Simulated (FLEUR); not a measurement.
# CoTe: which magnetic order is lowest, part 2 of 2

Aim: find out whether CoTe carries moments, and which collinear order costs least.

FLEUR MaX-R8.1; PBEsol; all-electron FLAPW, Dirac cores, scalar-relativistic bands.

So far. Step 2 (Start 1: ferro ++): After 38 cycles the seed has died away: no moment is left. Step 3 (Order 2, typed as antiferro q=(0,1/2,0) +--+): It ends in the same state without moments as the first start; the 8.4e-5 meV a seeded atom between them is numerical noise.

The database entry behind the starting cell differs from later determinations by our own check (0.1 to 0.3 % short, probably kX units), so it need not match the best structure at ambient conditions.

## (4) Order 3, typed as antiferro q=(0,1/2,1/2) +-+-

An opposed order shows whether neighbours prefer unlike signs.

This order needs a doubled cell of 8 atoms. The mesh is halved along the doubled vector, so that both cells sample the same points.

Input file inp.xml:

```
<?xml version="1.0" encoding="UTF-8" standalone="no"?>
<fleurInput fleurInputVersion="0.39">
   <comment>
      CoTe
   </comment>
   <calculationSetup>
      <cutoffs Kmax="3.6" Gmax="10.8" GmaxXC="10.8" numbands="0"/>
      <scfLoop itmax="130" minDistance="0.00002" maxIterBroyd="15" imix="Anderson" alpha="0.05" precondParam="0.0" spinf="2.0" sdNocoIR="T"/>
      <coreElectrons ctail="T" frcor="F" kcrel="0" coretail_lmax="0"/>
      <xcFunctional name="PBEs" relativisticCorrections="F"/>
      <magnetism jspins="2"/>
      <soc l_soc="F" theta="0.0" phi="0.0" spav="F"/>
      <expertModes spex="0" secvar="F"/>
      <geometryOptimization l_f="F" forcealpha="1.0" forcemix="BFGS" epsdisp="0.00001" epsforce="0.00001"/>
      <ldaU l_linMix="F" mixParam="0.05" spinf="1.0"/>
   </calculationSetup>
   <cell>
      <bzIntegration valenceElectrons="132.0" mode="hist" fermiSmearingEnergy="0.00293995">
         <kPointListSelection listName="default-1"/>
         <xi:include xmlns:xi="http://www.w3.org/2001/XInclude" href="kpts.xml"> </xi:include>
      </bzIntegration>
      <xi:include xmlns:xi="http://www.w3.org/2001/XInclude" href="sym.xml"> </xi:include>
      <bulkLattice scale="1.0">
         <bravaisMatrix>
            <row-1>    7.3434757201955998     0.0000000000000000     0.0000000000000000</row-1>
            <row-2>   -7.3434757201955998    12.7192730515033130     0.0000000000000000</row-2>
            <row-3>   -3.6717378600977999     6.3596365257516565    10.1289320278560009</row-3>
         </bravaisMatrix>
      </bulkLattice>
   </cell>
   <atomSpecies>
      <species name="Cobalt (Co3.000" element="Co" atomicNumber="27">
         <mtSphere radius="2.41" gridPoints="797" logIncrement="0.015"/>
         <atomicCutoffs lmax="10" lnonsphr="8"/>
         <electronConfig flipSpins="F">
            <coreConfig>(1s1/2) (2s1/2) (2p1/2) (2p3/2)</coreConfig>
            <valenceConfig>(3s1/2) (3p1/2) (3p3/2) (4s1/2) (3d3/2) (3d5/2)</valenceConfig>
            <stateOccupation state="(3d3/2)" spinUp="2.0" spinDown="0.8"/>
            <stateOccupation state="(3d5/2)" spinUp="3.0" spinDown="1.2"/>
         </electronConfig>
         <energyParameters s="4" p="4" d="3" f="4"/>
         <lo type="SCLO" l="0" n="3" eDeriv="0"/>
         <lo type="SCLO" l="1" n="3" eDeriv="0"/>
      </species>
      <species name="Cobalt (Co-3.000" element="Co" atomicNumber="27">
         <mtSphere radius="2.41" gridPoints="797" logIncrement="0.015"/>
         <atomicCutoffs lmax="10" lnonsphr="8"/>
         <electronConfig flipSpins="F">
            <coreConfig>(1s1/2) (2s1/2) (2p1/2) (2p3/2)</coreConfig>
            <valenceConfig>(3s1/2) (3p1/2) (3p3/2) (4s1/2) (3d3/2) (3d5/2)</valenceConfig>
            <stateOccupation state="(3d3/2)" spinUp="0.8" spinDown="2.0"/>
            <stateOccupation state="(3d5/2)" spinUp="1.2" spinDown="3.0"/>
         </electronConfig>
         <energyParameters s="4" p="4" d="3" f="4"/>
         <lo type="SCLO" l="0" n="3" eDeriv="0"/>
         <lo type="SCLO" l="1" n="3" eDeriv="0"/>
      </species>
      <species name="Tellurium (Te)" element="Te" atomicNumber="52">
         <mtSphere radius="2.41" gridPoints="797" logIncrement="0.016"/>
         <atomicCutoffs lmax="10" lnonsphr="8"/>
         <electronConfig flipSpins="F">
            <coreConfig>(1s1/2) (2s1/2) (2p1/2) (2p3/2) (3s1/2) (3p1/2) (3p3/2) (4s1/2) (3d3/2) (3d5/2) (4p1/2) (4p3/2)</coreConfig>
            <valenceConfig>(5s1/2) (4d3/2) (4d5/2) (5p1/2) (5p3/2)</valenceConfig>
            <stateOccupation state="(5p1/2)" spinUp="0.666667" spinDown="0.666667"/>
            <stateOccupation state="(5p3/2)" spinUp="1.333333" spinDown="1.333333"/>
         </electronConfig>
         <energyParameters s="5" p="5" d="5" f="4"/>
         <lo type="SCLO" l="2" n="4" eDeriv="0"/>
      </species>
   </atomSpecies>
   <atomGroups>
      <atomGroup species="Cobalt (Co3.000">
         <relPos label="                   1">.0000000000 .0000000000 .0000000000</relPos>
         <relPos label="                   3">.0000000000 -1.000/4.000 1.000/2.000</relPos>
         <force calculate="T" relaxXYZ="TTT"/>
      </atomGroup>
      <atomGroup species="Cobalt (Co-3.000">
         <relPos label="                   2">.0000000000 1.000/2.000 .0000000000</relPos>
         <relPos label="                   4">.0000000000 1.000/4.000 1.000/2.000</relPos>
         <force calculate="T" relaxXYZ="TTT"/>
      </atomGroup>
      <atomGroup species="Tellurium (Te)">
         <relPos label="                   5">1.000/3.000 5.000/24.000 1.000/4.000</relPos>
         <force calculate="T" relaxXYZ="TTT"/>
      </atomGroup>
      <atomGroup species="Tellurium (Te)">
         <relPos label="                   6">1.000/3.000 -7.000/24.000 1.000/4.000</relPos>
         <force calculate="T" relaxXYZ="TTT"/>
      </atomGroup>
      <atomGroup species="Tellurium (Te)">
         <relPos label="                   7">-1.000/3.000 -5.000/24.000 -1.000/4.000</relPos>
         <relPos label="                   8">-1.000/3.000 7.000/24.000 -1.000/4.000</relPos>
         <force calculate="T" relaxXYZ="TTT"/>
      </atomGroup>
   </atomGroups>
   <output dos="F" band="F" slice="F">
      <bandDOS minEnergy="-.5*Htr" maxEnergy="0.5*Htr" sigma="0.015" storeEVData="T"/>
      <plotting iplot="0" polar="F">
         <plot TwoD="T" vec1="  1.0  0.0  0.0" vec2="  0.0  1.0  0.0" vec3="  0.0  0.0  1.0" zero="  0.0  0.0  0.0" file="plot"/>
      </plotting>
      <moessbauerParams electricFieldGradient="F" isomerShift="F" coreHyperfine="F" valenceHyperfine="F"/>
   </output>
</fleurInput>
```

Input file crystal.txt:

```
CoTe
&input film=F cartesian=F /
3.88600000000  0.00000000000  0.00000000000
-3.88600000000  6.73074943820  0.00000000000
-1.94300000000  3.36537471910  5.36000000000
1.8897261246
1.0 1.0 1.0

8
27 0.00000000000  0.00000000000  0.00000000000 : 3.000
27 0.00000000000  0.50000000000  0.00000000000 : -3.000
27 0.00000000000  0.75000000000  0.50000000000 : 3.000
27 0.00000000000  0.25000000000  0.50000000000 : -3.000
52 0.33333333330  0.20833333330  0.25000000000
52 0.33333333330  0.70833333330  0.25000000000
52 0.66666666660  0.79166666660  0.75000000000
52 0.66666666660  0.29166666660  0.75000000000

&kpt div1=6 div2=3 div3=6 gamma=T /
```

Command:

```
$ OMP_NUM_THREADS=1 inpgen -f crystal.txt > inpgen.log  # inp.xml is then edited as shown
$ OMP_NUM_THREADS=1 mpirun -n 4 fleur_MPI > fleur.log
```

Output:

```text
[banner, memory and clock lines left out]
Welcome to FLEUR        (www.flapw.de)
      MaX-Release 8.1          (www.max-centre.eu)

 ========== k-point set info ==========
 Selected k-point list: default-1
 k-point list type: mesh
 6 x 3 x 6
 Number of k points: 40

 [... set-up left out ...]
 Iteration:     1   Distance:      41.11700915 me/bohr^3
 Iteration:     2   Distance:      34.65468143 me/bohr^3
 Iteration:     3   Distance:      23.50195813 me/bohr^3
 Iteration:     4   Distance:      11.80573221 me/bohr^3
 Iteration:     5   Distance:       5.68094721 me/bohr^3
[...]
<sumOfEigenvalues value="   -19679.3390346214">
               <coreElectrons value="-19586.5426381304"/>
               <valenceElectrons value="-92.7963964910"/>
            </sumOfEigenvalues>
         [... left out ...]
            <freeEnergy value="-32745.1568101385"/>
            <extrapolationTo0K value="-32745.1539612163"/>
         </totalEnergy>
         <densityConvergence units="me/bohr^3">
            <chargeDensity spin="1" distance="0.0000052993"/>
            <chargeDensity spin="2" distance="0.0000079315"/>
            <overallChargeDensity distance="0.0000086171"/>
            <spinDensity distance="0.0000103792"/>
         </densityConvergence>
      </iteration>
```

The job ended after 9.7 min (4 MPI ranks of Intel Xeon 6975P-C (Granite Rapids), shared host; peak memory 1.1 GiB; 39 min of CPU time).

The spin moment in the muffin-tin sphere vanishes on all atoms.

Numbers from this step:

| Item | Value |
| --- | --- |
| free energy | -891041.1096 eV |
| program's band gap on this mesh (in a metal only a level spacing) | 0.01738 eV |
| final state | non-magnetic |

It ends in the same state without moments as the first start; the 1.5e-4 meV a seeded atom between them is numerical noise.

## (5) Run 4 (no spin polarisation)

A spinless run gives the zero against which the gain from the moments is read.

The k list default-1 (kpts.xml, not shown) is a Γ-centred 6×6×6 mesh.

Input file inp.xml:

```
<?xml version="1.0" encoding="UTF-8" standalone="no"?>
<fleurInput fleurInputVersion="0.39">
   <comment>
      CoTe
   </comment>
   <calculationSetup>
      <cutoffs Kmax="3.6" Gmax="10.8" GmaxXC="10.8" numbands="0"/>
      <scfLoop itmax="130" minDistance="0.00002" maxIterBroyd="15" imix="Anderson" alpha="0.05" precondParam="0.0" spinf="2.0" sdNocoIR="T"/>
      <coreElectrons ctail="T" frcor="F" kcrel="0" coretail_lmax="0"/>
      <xcFunctional name="PBEs" relativisticCorrections="F"/>
      <magnetism jspins="1"/>
      <soc l_soc="F" theta="0.0" phi="0.0" spav="F"/>
      <expertModes spex="0" secvar="F"/>
      <geometryOptimization l_f="F" forcealpha="1.0" forcemix="BFGS" epsdisp="0.00001" epsforce="0.00001"/>
      <ldaU l_linMix="F" mixParam="0.05" spinf="1.0"/>
   </calculationSetup>
   <cell>
      <bzIntegration valenceElectrons="66.0" mode="hist" fermiSmearingEnergy="0.00293995">
         <kPointListSelection listName="default-1"/>
         <xi:include xmlns:xi="http://www.w3.org/2001/XInclude" href="kpts.xml"> </xi:include>
      </bzIntegration>
      <xi:include xmlns:xi="http://www.w3.org/2001/XInclude" href="sym.xml"> </xi:include>
      <bulkLattice scale="1.0">
         <bravaisMatrix>
            <row-1>    7.3434757201955998     0.0000000000000000     0.0000000000000000</row-1>
            <row-2>   -3.6717378600977999     6.3596365257516565     0.0000000000000000</row-2>
            <row-3>    0.0000000000000000     0.0000000000000000    10.1289320278560009</row-3>
         </bravaisMatrix>
      </bulkLattice>
   </cell>
   <atomSpecies>
      <species name="Cobalt (Co)" element="Co" atomicNumber="27">
         <mtSphere radius="2.41" gridPoints="797" logIncrement="0.015"/>
         <atomicCutoffs lmax="10" lnonsphr="8"/>
         <electronConfig flipSpins="F">
            <coreConfig>(1s1/2) (2s1/2) (2p1/2) (2p3/2)</coreConfig>
            <valenceConfig>(3s1/2) (3p1/2) (3p3/2) (4s1/2) (3d3/2) (3d5/2)</valenceConfig>
            <stateOccupation state="(3d3/2)" spinUp="1.400000" spinDown="1.400000"/>
            <stateOccupation state="(3d5/2)" spinUp="2.100000" spinDown="2.100000"/>
         </electronConfig>
         <energyParameters s="4" p="4" d="3" f="4"/>
         <lo type="SCLO" l="0" n="3" eDeriv="0"/>
         <lo type="SCLO" l="1" n="3" eDeriv="0"/>
      </species>
      <species name="Tellurium (Te)" element="Te" atomicNumber="52">
         <mtSphere radius="2.41" gridPoints="797" logIncrement="0.016"/>
         <atomicCutoffs lmax="10" lnonsphr="8"/>
         <electronConfig flipSpins="F">
            <coreConfig>(1s1/2) (2s1/2) (2p1/2) (2p3/2) (3s1/2) (3p1/2) (3p3/2) (4s1/2) (3d3/2) (3d5/2) (4p1/2) (4p3/2)</coreConfig>
            <valenceConfig>(5s1/2) (4d3/2) (4d5/2) (5p1/2) (5p3/2)</valenceConfig>
            <stateOccupation state="(5p1/2)" spinUp="0.666667" spinDown="0.666667"/>
            <stateOccupation state="(5p3/2)" spinUp="1.333333" spinDown="1.333333"/>
         </electronConfig>
         <energyParameters s="5" p="5" d="5" f="4"/>
         <lo type="SCLO" l="2" n="4" eDeriv="0"/>
      </species>
   </atomSpecies>
   <atomGroups>
      <atomGroup species="Cobalt (Co)">
         <relPos label="                   1">.0000000000 .0000000000 .0000000000</relPos>
         <relPos label="                   2">.0000000000 .0000000000 1.000/2.000</relPos>
         <force calculate="T" relaxXYZ="TTT"/>
      </atomGroup>
      <atomGroup species="Tellurium (Te)">
         <relPos label="                   3">1.000/3.000 -1.000/3.000 1.000/4.000</relPos>
         <relPos label="                   4">-1.000/3.000 1.000/3.000 -1.000/4.000</relPos>
         <force calculate="T" relaxXYZ="TTT"/>
      </atomGroup>
   </atomGroups>
   <output dos="F" band="F" slice="F">
      <bandDOS minEnergy="-.5*Htr" maxEnergy="0.5*Htr" sigma="0.015" storeEVData="T"/>
      <plotting iplot="0" polar="F">
         <plot TwoD="T" vec1="  1.0  0.0  0.0" vec2="  0.0  1.0  0.0" vec3="  0.0  0.0  1.0" zero="  0.0  0.0  0.0" file="plot"/>
      </plotting>
      <moessbauerParams electricFieldGradient="F" isomerShift="F" coreHyperfine="F" valenceHyperfine="F"/>
   </output>
</fleurInput>
```

Input file crystal.txt:

```
CoTe
&input film=F cartesian=F /
3.88600000000  0.00000000000  0.00000000000
-1.94300000000  3.36537471910  0.00000000000
0.00000000000  0.00000000000  5.36000000000
1.8897261246
1.0 1.0 1.0

4
27 0.00000000000  0.00000000000  0.00000000000
27 0.00000000000  0.00000000000  0.50000000000
52 0.33333333333  0.66666666667  0.25000000000
52 0.66666666667  0.33333333333  0.75000000000

&kpt div1=6 div2=6 div3=6 gamma=T /
```

Output:

```text
[banner, memory and clock lines left out]
Welcome to FLEUR        (www.flapw.de)
      MaX-Release 8.1          (www.max-centre.eu)

 ========== k-point set info ==========
 Selected k-point list: default-1
 k-point list type: mesh
 6 x 6 x 6
 Number of k points: 28

 [... set-up left out ...]
 Iteration:     1   Distance:      32.46796753 me/bohr^3
 Iteration:     2   Distance:      19.28682950 me/bohr^3
 Iteration:     3   Distance:      11.81007464 me/bohr^3
 Iteration:     4   Distance:       9.19373779 me/bohr^3
 Iteration:     5   Distance:       4.01344099 me/bohr^3
[...]
<FermiEnergy value="0.3775781886" units="Htr"/>
         [... left out ...]
         <totalEnergy value="   -16372.5755562191" units="Htr">
            <sumOfEigenvalues value="    -9839.6695273011">
               <coreElectrons value="-9793.2713260943"/>
               <valenceElectrons value="-46.3982012068"/>
            </sumOfEigenvalues>
         [... left out ...]
            <freeEnergy value="-16372.5784051402"/>
            <extrapolationTo0K value="-16372.5769806797"/>
         </totalEnergy>
         <densityConvergence units="me/bohr^3">
            <chargeDensity spin="1" distance="0.0000175631"/>
         </densityConvergence>
      </iteration>
```

It took 12 s on 4 MPI ranks; peak memory 0.26 GiB.

Numbers from this step:

```yaml
free_energy: -445520.5548 eV
program_s_band_gap_on_this_mesh_in_a_metal_only_a_level_spacing: 0.01739 eV
final_state: non-magnetic (no spin polarisation)
```

It ends in the same state without moments as the first start; the 8.1e-4 meV a seeded atom between them is numerical noise.

## (6) Ranking

Free energies are divided by the number of seeded atoms, so that cells of unlike size compare. Wavevectors q in the names are fractions of the primitive cell's reciprocal vectors.

Orders:

```
                       start   final state  typed order kept  energy over the lowest (meV a seeded atom)  largest sphere moment (μB)  net moment (μB a primitive cell)  mesh matched  CPU time (s)
                    ferro ++  non-magnetic                no                                     8.11e-4                           0                                 0           yes         156.4
  antiferro q=(0,1/2,0) +--+  non-magnetic                no                                     8.95e-4                           0                                 0           yes          1783
antiferro q=(0,1/2,1/2) +-+-  non-magnetic                no                                     9.65e-4                           0                                 0           yes          2334
        no spin polarisation  non-magnetic                 -                                           0                           0                                 0           yes         45.06
```

## (7) Results

```yaml
lowest_state_found: non-magnetic (typed no spin polarisation)
largest_site_spin_moment: 0 μB
```

**Reading.** The lowest state carries no moment above 0.15 μB, and no start kept one. Only 4 starts were tried; other patterns of signs, canted and longer-period orders were not.

[Logs and program files are shortened in this print: banners, set-up blocks, solver, clock and traceback lines can be left out without a mark of their own.]

[Logs are printed without paths, hosts, clocks, repeated set-up lines and the standing remarks that a program may print on its own settings, such as how far it seeks lower states.]

[Hosts, paths, dates, database ids (printed as entryN), source tags and the programs' standing remarks are cut or masked in the printed files.]

[Where a cell is said to come from a database of computed structures, the database is the Materials Project.]
